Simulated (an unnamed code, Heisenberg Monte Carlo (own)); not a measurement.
## From J_ij to an ordering temperature, by hand: GdOF

Task: from a short table of exchange couplings for GdOF, derive the molecular field and what follows from it.

Calculated with the unnamed code; PBEsol; plane-wave spin-polarised DFT, collinear, default PAW files, exchange couplings from one run's states.

In doubt: warnings of the run leave room for a lower electronic state (unnamed code), so energies may not be the lowest and differences between runs may mislead; couplings from runs with rigid moments are approximate, which bears on exchange couplings and what follows from them.

### 1. The structure

Symmetry: P4/nmm, No. 129, tetragonal system. The conventional cell has a = 3.895 Å, b = 3.895 Å, c = 5.550 Å, α = 90.00°, β = 90.00°, γ = 90.00°. Nearest to Gd lie 4 O at 2.28 Å and 4 F at 2.51 Å. Nearest to O lie 4 Gd at 2.28 Å. F has 4 Gd at 2.51 Å nearest. Farther neighbours and most contacts between anions are not listed.

### 2. Given

Input file input.yaml:

```yaml
crystal:
  lattice:
    - [3.894879845, 0.0, 0.0]
    - [0.0, 3.894879845, 0.0]
    - [0.0, 0.0, 5.55033824]
  atoms:
    - { symbol: Gd, position: [0.0, 0.5, 0.71340955], spin: 6.8 }
    - { symbol: Gd, position: [0.5, 0.0, 0.28659045], spin: -6.8 }
    - { symbol: O, position: [0.0, 0.0, 0.5] }
    - { symbol: O, position: [0.5, 0.5, 0.5] }
    - { symbol: F, position: [0.0, 0.0, 0.0] }
    - { symbol: F, position: [0.5, 0.5, 0.0] }
magnetization:
  spin_polarized: true
kpoints:
  mp_grid: { grid: [8, 8, 6] }
  band_path:
    path:
      - [0.0, 0.0, 0.0]
      - [0.0, 0.5, 0.0]
      - [0.5, 0.5, 0.0]
      - [0.0, 0.0, 0.0]
      - [0.0, 0.0, 0.5]
      - [0.0, 0.5, 0.5]
      - [0.5, 0.5, 0.5]
    npoints: 11
hamiltonian:
  xc: pbesol
scf:
  occupations: { method: fermi_dirac, width: 0.1 }
  lower_state_search: "off"
output:
  write_bands: true
  eigenstates:
    nscf_kmesh: { grid: [10, 10, 8] }
    top_band: c93
    exchange_couplings: { magnetic: [{ species: Gd }] }
checkpoint:
  read: ground.run
```

The run is started by

```console
> dft run input.yaml --threads 4 --pin off --max-ram 8192MiB --backend cpu --events-out ev --progress --plain --runs-dir out
```

Numbers of over 12 decimals in the logs are rounded to 6 here.

The program printed:

```text
[...]
k-point 0 ↑: bands = [... 27 lower, 8.6302, 9.0196, 9.5880, 9.5880, 13.2769, 13.3118, 13.3925, 13.3925, ... 11 higher]
  k-point 1 ↑: bands = [... 27 lower, 8.5080, 8.8662, 9.6165, 9.6165, 13.2731, 13.3171, 13.3909, 13.3909, ... 11 higher]
  k-point 2 ↑: bands = [... 27 lower, 8.3314, 8.5861, 9.6717, 9.6717, 13.2656, 13.3234, 13.3874, 13.3874, ... 11 higher]
  k-point 59 ↓: bands = [... 27 lower, 9.1548, 9.2430, 9.2430, 9.8277, 13.1584, 13.3016, 13.3016, 13.3614, ... 11 higher]
[key lines of the parts left out:]
SCF converged after 2 iterations
Magnetization: 0.0000 μB (31.0000 up, 31.0000 down)
Free energy (F): -21190.948715 eV
Fermi energy:    11.411208 eV
```

Wall time 17 min (4 threads of Intel Xeon Platinum 8259CL at 2.50GHz (Skylake/Cascade Lake), shared host); peak memory 4.4 GiB; 68 min of CPU time.

This run about the antiferromagnetic state, at constrained moments, gave the couplings below. The convention is E = −Σ J_ij e_i·e_j over ordered pairs of unit vectors, so every pair counts twice and J > 0 favours parallel moments. The Gd atoms that carry the moments see the same couplings, so one of them stands for all; s is +1 for neighbours whose moment is parallel in this state and −1 for opposed ones.

| distance (Å) | neighbours z | s | J (meV) |
| --- | --- | --- | --- |
| 3.63 | 4 | -1 | -0.824 |
| 3.89 | 4 | +1 | -0.156 |
| 4.21 | 4 | -1 | -0.0288 |

Shells beyond 4.21 Å are left out: from this cut on the running sum stays, over the next shells, within 2.5 % of the sum out to 11.8 Å, so closeness to the program's value is partly built in; the exercise shows the formula.

### 3. The molecular field

Replace the neighbours of one spin by their thermal mean, ⟨e_j⟩ = s_j m ẑ. Since each pair enters the energy twice, the spin feels E = −h e_z with h = 2 J₀ m and J₀ = Σ z s J. A classical unit vector in this field has m = L(h/k_BT), and the Langevin function starts as L(x) ≈ x/3. A solution with m ≠ 0 first appears where 2 J₀/(3 k_BT) = 1.

| distance (Å) | z × s × J | term (meV) | running J₀ (meV) | 2 J₀/3k_B (K) |
| --- | --- | --- | --- | --- |
| 3.63 | 4 × (-1) × (-0.824) | 3.30 | 3.30 | 25.5 |
| 3.89 | 4 × (+1) × (-0.156) | -0.624 | 2.67 | 20.7 |
| 4.21 | 4 × (-1) × (-0.0288) | 0.115 | 2.79 | 21.6 |

With k_B = 0.08617 meV/K: T = 2 × 2.787 / (3 × 0.08617) = 21.6 K. The program, summing all shells, gives 21.7 K.

### 4. Energies of other orders

The energy of a collinear order is −Σ z s J a spin, with the signs s of that order. Summed by program over every pair out to 11.8 Å, against the free energies of self-consistent runs at a smearing of 0.1 eV (meV a magnetic atom, above «antiferro +−»; q in fractions of the reciprocal vectors of the smallest cell):

| typed order | from the couplings | self-consistent | largest moment (μB) |
| --- | --- | --- | --- |
| antiferro q=(0,0,1/2) +−−+ | 0.255 | 0.113 | 6.79 |
| antiferro q=(1/2,1/2,1/2) +−+− | 2.21 | 1.85 | 6.79 |
| antiferro q=(0,1/2,0) +−+− | 2.77 | 2.57 | 6.79 |
| antiferro q=(0,0,1/2) +−+− | 6.68 | 6.66 | 6.79 |
| ferro ++ | 6.90 | 6.77 | 6.79 |

### 5. Summary of results

- J₀ from the table: 2.79 meV
- mean-field temperature by hand: 21.6 K
- mean-field temperature of the program: 21.7 K

What this shows: The table gives J₀ = 2.79 meV and a mean-field temperature of 21.6 K, 0.74 % from the program's value. Summed by distance, the neighbours at 3.63 Å support the order most, with 3.30 meV. The negative terms, 1 of 3, work against the order and lower J₀ by 0.624 meV together. The couplings miss the energies of the other orders by up to 126 %; leaving out the last 1 Å of pairs moves the sums by under 0.01 meV. Fluctuations lower the estimate: 10.1 K by Tyablikov, 11.2 K by Monte Carlo (own code), smoothed heat-capacity peak and 12.1 K by its susceptibility peak, against 21.7 K in mean field.

Caveats: In sibling runs with other settings (the kind of rotation; 1 of 1 at rigid moments) this order has 19.8 K in mean field. This exercise is set only for crystals whose listed pairs give the program's mean-field value within 4 %, so that agreement is no test of the method. Temperatures are for classical spins of fixed length. Couplings of f moments are uncertain: rigid ones can be several times the constrained ones, and both can miss. The cell is a computed entry of a database, at its computed volume; whether it is the phase that this substance takes at low temperature was not checked, so the results belong to this structure alone. The program's own search for lower states was off in the run that this rests on. Without a U the 4f levels lie too near the Fermi level, which distorts moments, couplings and any orbital moment. The 4f shell is half filled, so it carries no orbital moment to first order.

[Logs and program files are shortened in this print: banners, set-up blocks, solver, clock and traceback lines can be left out without a mark of their own.]

[Logs are printed without paths, hosts, clocks, repeated set-up lines and the standing remarks that a program may print on its own settings, such as how far it seeks lower states.]

[Hosts, paths, dates, database ids (printed as entryN), source tags and the programs' standing remarks are cut or masked in the printed files.]

[Where a cell is said to come from a database of computed structures, the database is the Materials Project.]
